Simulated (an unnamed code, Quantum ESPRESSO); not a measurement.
## SmP (Fm-3m): faulty phonon inputs

Wanted: the program's answer to mistakes in the inputs for SmP (Fm-3m).

Calculated with Quantum ESPRESSO 7.5; DFT PBEsol, scalar-relativistic, plane waves, PseudoDojo norm-conserving, 4f in core pseudopotentials.

This is a report of a sequence of runs, with most program output left out.

### 1. Starting point

The structure is cubic, space group Fm-3m (No. 225). Conventional cell: a = 5.712 Å, b = 5.712 Å, c = 5.712 Å, α = 90.00°, β = 90.00°, γ = 90.00°. Sm has 6 P at 2.86 Å nearest. Nearest to P lie 6 Sm at 2.86 Å. Farther neighbours are not listed.

### 2. Self-consistent run for the response

The response is built on this ground state, so it is converged far tighter than an energy would need. Occupations are smeared.

Input file scf.in:

```
 &control
    calculation='scf',
    prefix='x',
    outdir='./tmp',
    pseudo_dir='./pseudo',
    tprnfor=.true.,
    tstress=.true.,
 /
 &system
    ibrav=0,
    nat=2,
    ntyp=2,
    ecutwfc=42.0,
    input_dft='pbesol',
    occupations='smearing',
    smearing='mv',
    degauss=0.02,
 /
 &electrons
    conv_thr=1.0d-12,
    mixing_beta=0.7,
    electron_maxstep=100,
 /
ATOMIC_SPECIES
 Sm    150.3600  Sm.upf
 P      30.9738  P.upf
CELL_PARAMETERS angstrom
    -2.856229434    0.000000000    2.856229434
     0.000000000    2.856229434    2.856229434
    -2.856229434    2.856229434    0.000000000
ATOMIC_POSITIONS crystal
 Sm     0.000000000   0.000000000   0.000000000
 P      0.500000000   0.500000000   0.500000000
K_POINTS automatic
 12 12 12 0 0 0
```

Launch:

```console
$ OMP_NUM_THREADS=1 mpirun -n 4 pw.x -nk 4 -in scf.in > scf.out
```

It took 5.2 s on 4 MPI ranks of Arm Neoverse V2, shared host; 20 s of CPU time.

Read from the output:

```
volume per atom   : 23.30 Å³
pressure          : -0.09600 GPa
gap on the k-mesh : 0 eV
```

The cell stands at -0.096 GPa, close enough for phonons.

### 3. Phonons on a q mesh

Linear response treats each wavevector in the unit cell, with no supercell; the 4×4×4 mesh fixes the range of the force constants to be had. The change of the potential is kept for the electron-phonon matrix elements.

Input file ph.in:

```
phonons
 &inputph
    prefix='x',
    outdir='./tmp',
    fildyn='x.dyn',
    tr2_ph=1.0d-18,
    alpha_mix(1)=0.4,
    nmix_ph=8,
    ldisp=.true.,
    nq1=4,
    nq2=4,
    nq3=4,
    electron_phonon='interpolated',
    fildvscf='dvscf',
    el_ph_sigma=0.005,
    el_ph_nsigma=10,
 /
```

Launch:

```console
$ OMP_NUM_THREADS=1 mpirun -n 4 ph.x -nk 4 -in ph.in > ph.out
```

Run time: 33 min. Hardware: 4 MPI ranks; 2.2 h of CPU time.

Read from the output:

| Property | Result |
| --- | --- |
| largest acoustic frequency at the zone centre before the sum rule | -5.95 cm⁻¹ |
| highest optical zone-centre mode (no LO-TO term) | 227.2 cm⁻¹ |
| lowest optical zone-centre mode | 227.2 cm⁻¹ |
| lowest mode on the q mesh (acoustic ones at the zone centre apart) | 64.58 cm⁻¹ |

Frequencies (cm⁻¹) at each irreducible wavevector; negative means imaginary. Frequencies by wavevector:

```tsv
q (fractions)	star	mode 1	mode 2	mode 3	mode 4	mode 5	mode 6
0 0 0	1	-5.95	-5.95	-5.95	227.2	227.2	227.2
0 0 0.25	8	77.95	77.95	111.8	243.8	243.8	295.9
0 0 -0.5	4	109	109	168.4	252.8	252.8	302.8
0 0.25 0.25	6	64.58	64.58	125	239.8	239.8	282.2
0 0.25 -0.5	24	104.5	113.8	140.1	245.7	261.5	285.3
0 0.25 -0.25	12	89.63	109.6	149.3	255.2	257.5	293.3
0 -0.5 -0.5	3	95.8	95.8	124.1	232.5	232.5	268.2
0.25 -0.5 -0.25	6	111.3	111.3	135.7	260.6	260.6	276.2
```

Couplings of single modes at a Gaussian broadening of 0.02 Ry, as ph.x prints them; it sets λ to zero for modes under 20 cm⁻¹. Mode couplings, the first 40 of 42 rows:

```tsv
q (fractions)	mode	frequency (cm⁻¹)	λ	linewidth γ (GHz)
0 0 0.25	1	77.95	5.00e-4	0
0 0 0.25	2	77.95	5.00e-4	0
0 0 0.25	3	111.8	0.0021	0.04
0 0 0.25	4	243.8	0.0017	0.16
0 0 0.25	5	243.8	0.0017	0.16
0 0 0.25	6	295.9	0.0061	0.83
0 0 -0.5	1	109	0	0
0 0 -0.5	2	109	0	0
0 0 -0.5	3	168.4	0	0
0 0 -0.5	4	252.8	0	0
0 0 -0.5	5	252.8	0	0
0 0 -0.5	6	302.8	0	0
0 0.25 0.25	1	64.58	0.02	0.13
0 0.25 0.25	2	64.58	0.0185	0.12
0 0.25 0.25	3	125	0.0415	1.02
0 0.25 0.25	4	239.8	0.2147	19.35
0 0.25 0.25	5	239.8	0.1935	17.44
0 0.25 0.25	6	282.2	0.0422	5.26
0 0.25 -0.5	1	104.5	0.0013	0.02
0 0.25 -0.5	2	113.8	7.00e-4	0.01
0 0.25 -0.5	3	140.1	4.00e-4	0.01
0 0.25 -0.5	4	245.7	0.0067	0.64
0 0.25 -0.5	5	261.5	0.0013	0.14
0 0.25 -0.5	6	285.3	0.001	0.13
0 0.25 -0.25	1	89.63	3.00e-4	0
0 0.25 -0.25	2	109.6	1.00e-4	0
0 0.25 -0.25	3	149.3	0.0025	0.09
0 0.25 -0.25	4	255.2	0.0032	0.33
0 0.25 -0.25	5	257.5	1.00e-4	0.01
0 0.25 -0.25	6	293.3	0.0022	0.3
0 -0.5 -0.5	1	95.8	0.0488	0.7
0 -0.5 -0.5	2	95.8	0.0469	0.67
0 -0.5 -0.5	3	124.1	0.0401	0.97
0 -0.5 -0.5	4	232.5	0.4085	34.59
0 -0.5 -0.5	5	232.5	0.4142	35.08
0 -0.5 -0.5	6	268.2	0.0426	4.8
0.25 -0.5 -0.25	1	111.3	0.0145	0.28
0.25 -0.5 -0.25	2	111.3	0.0146	0.28
0.25 -0.5 -0.25	3	135.7	0.0039	0.11
0.25 -0.5 -0.25	4	260.6	0.0231	2.45
```

Optical modes; normalised displacements of the dynamical-matrix file. Modes at Γ, with each element's share of the kinetic energy:

```tsv
mode	frequency (cm⁻¹)	symmetry	Sm %	P %
1	227.2	T1u	17	83
2	227.2	T1u	17	83
3	227.2	T1u	17	83
```

Displacements in mode 3 (227.2 cm⁻¹), the largest set to 1:
```
Sm1  0.08  0.21  0.18
P2  -0.41 -1.00 -0.86
```

The acoustic modes at Γ come out as far as 6.0 cm⁻¹ from zero, where they should vanish, a small numerical error.

### 4. Self-consistent run for the response: a misspelt card

scf.in: that of step 2 with these lines changed.

```diff
@@ -19,5 +19,5 @@
  &electrons
-    conv_thr=1.0d-12,
+    conv_thr=1.0d-10,
     mixing_beta=0.7,
-    electron_maxstep=100,
+    electron_maxstep=60,
  /
@@ -30,3 +30,3 @@
     -2.856229434    2.856229434    0.000000000
-ATOMIC_POSITIONS crystal
+ATOMIC_POSITION crystal
  Sm     0.000000000   0.000000000   0.000000000
```

Launch:

```console
$ OMP_NUM_THREADS=1 mpirun -n 4 pw.x -nk 4 -in scf.in > scf.out
```

Run time: 0.55 s. Hardware: 4 MPI ranks.

The program refused the input: “Error in routine pos_iosys (1): atomic position info missing”.

The fault: a misspelt card.

Card names are matched letter by letter.

### 5. Ground state: an atom off its rest

A fault is put into the input on purpose.

scf.in: that of step 4 with these lines changed.

```diff
@@ -30,4 +30,4 @@
     -2.856229434    2.856229434    0.000000000
-ATOMIC_POSITION crystal
- Sm     0.000000000   0.000000000   0.000000000
+ATOMIC_POSITIONS crystal
+ Sm    -0.035011193   0.035011193  -0.017505597
  P      0.500000000   0.500000000   0.500000000
```

It took 25 s on 4 MPI ranks; 99 s of CPU time.

The program raised no error, yet the settings are not those of a careful run.

The fault: an atom off its rest; the pressure is 0.673 GPa against -0.09600 GPa in the sound run.

Away from a minimum forces act and symmetry drops; the atoms have to be relaxed first.

### 6. Linear response at Γ: an atom off its rest

The response is run on the faulty ground state of the step before.

Input file ph.in:

```
phonons
 &inputph
    prefix='x',
    outdir='./tmp',
    fildyn='b.dyn',
    tr2_ph=1.0d-18,
    alpha_mix(1)=0.4,
    nmix_ph=8,
    niter_ph=50,
 /
0.000000000 0.000000000 0.000000000
```

Launch:

```console
$ OMP_NUM_THREADS=1 mpirun -n 4 ph.x -nk 4 -in ph.in > ph.out
```

Wall time 4 min (4 MPI ranks).

The run was cut off at its time limit.

The fault: an atom off its rest.

Away from a minimum forces act and symmetry drops; the atoms have to be relaxed first.

### 7. Outcome

- A misspelt card (pw.x): refused: Error in routine pos_iosys (1): atomic position info missing
- An atom off its rest (pw.x): ran to the end; the pressure is 0.673 GPa against -0.09600 GPa in the sound run
- An atom off its rest (ph.x): cut off at the time limit

**Reading.** An error message ends the chain for a misspelt card. With an atom off its rest the run met its time limit without a result.

[Host names and launcher messages were left out of these logs when they were recorded.]

[Logs are printed without paths, hosts, clocks, repeated set-up lines and the standing remarks that a program may print on its own settings, such as how far it seeks lower states.]

[Hosts, paths, dates, database ids (printed as entryN), source tags and the programs' standing remarks are cut or masked in the printed files.]
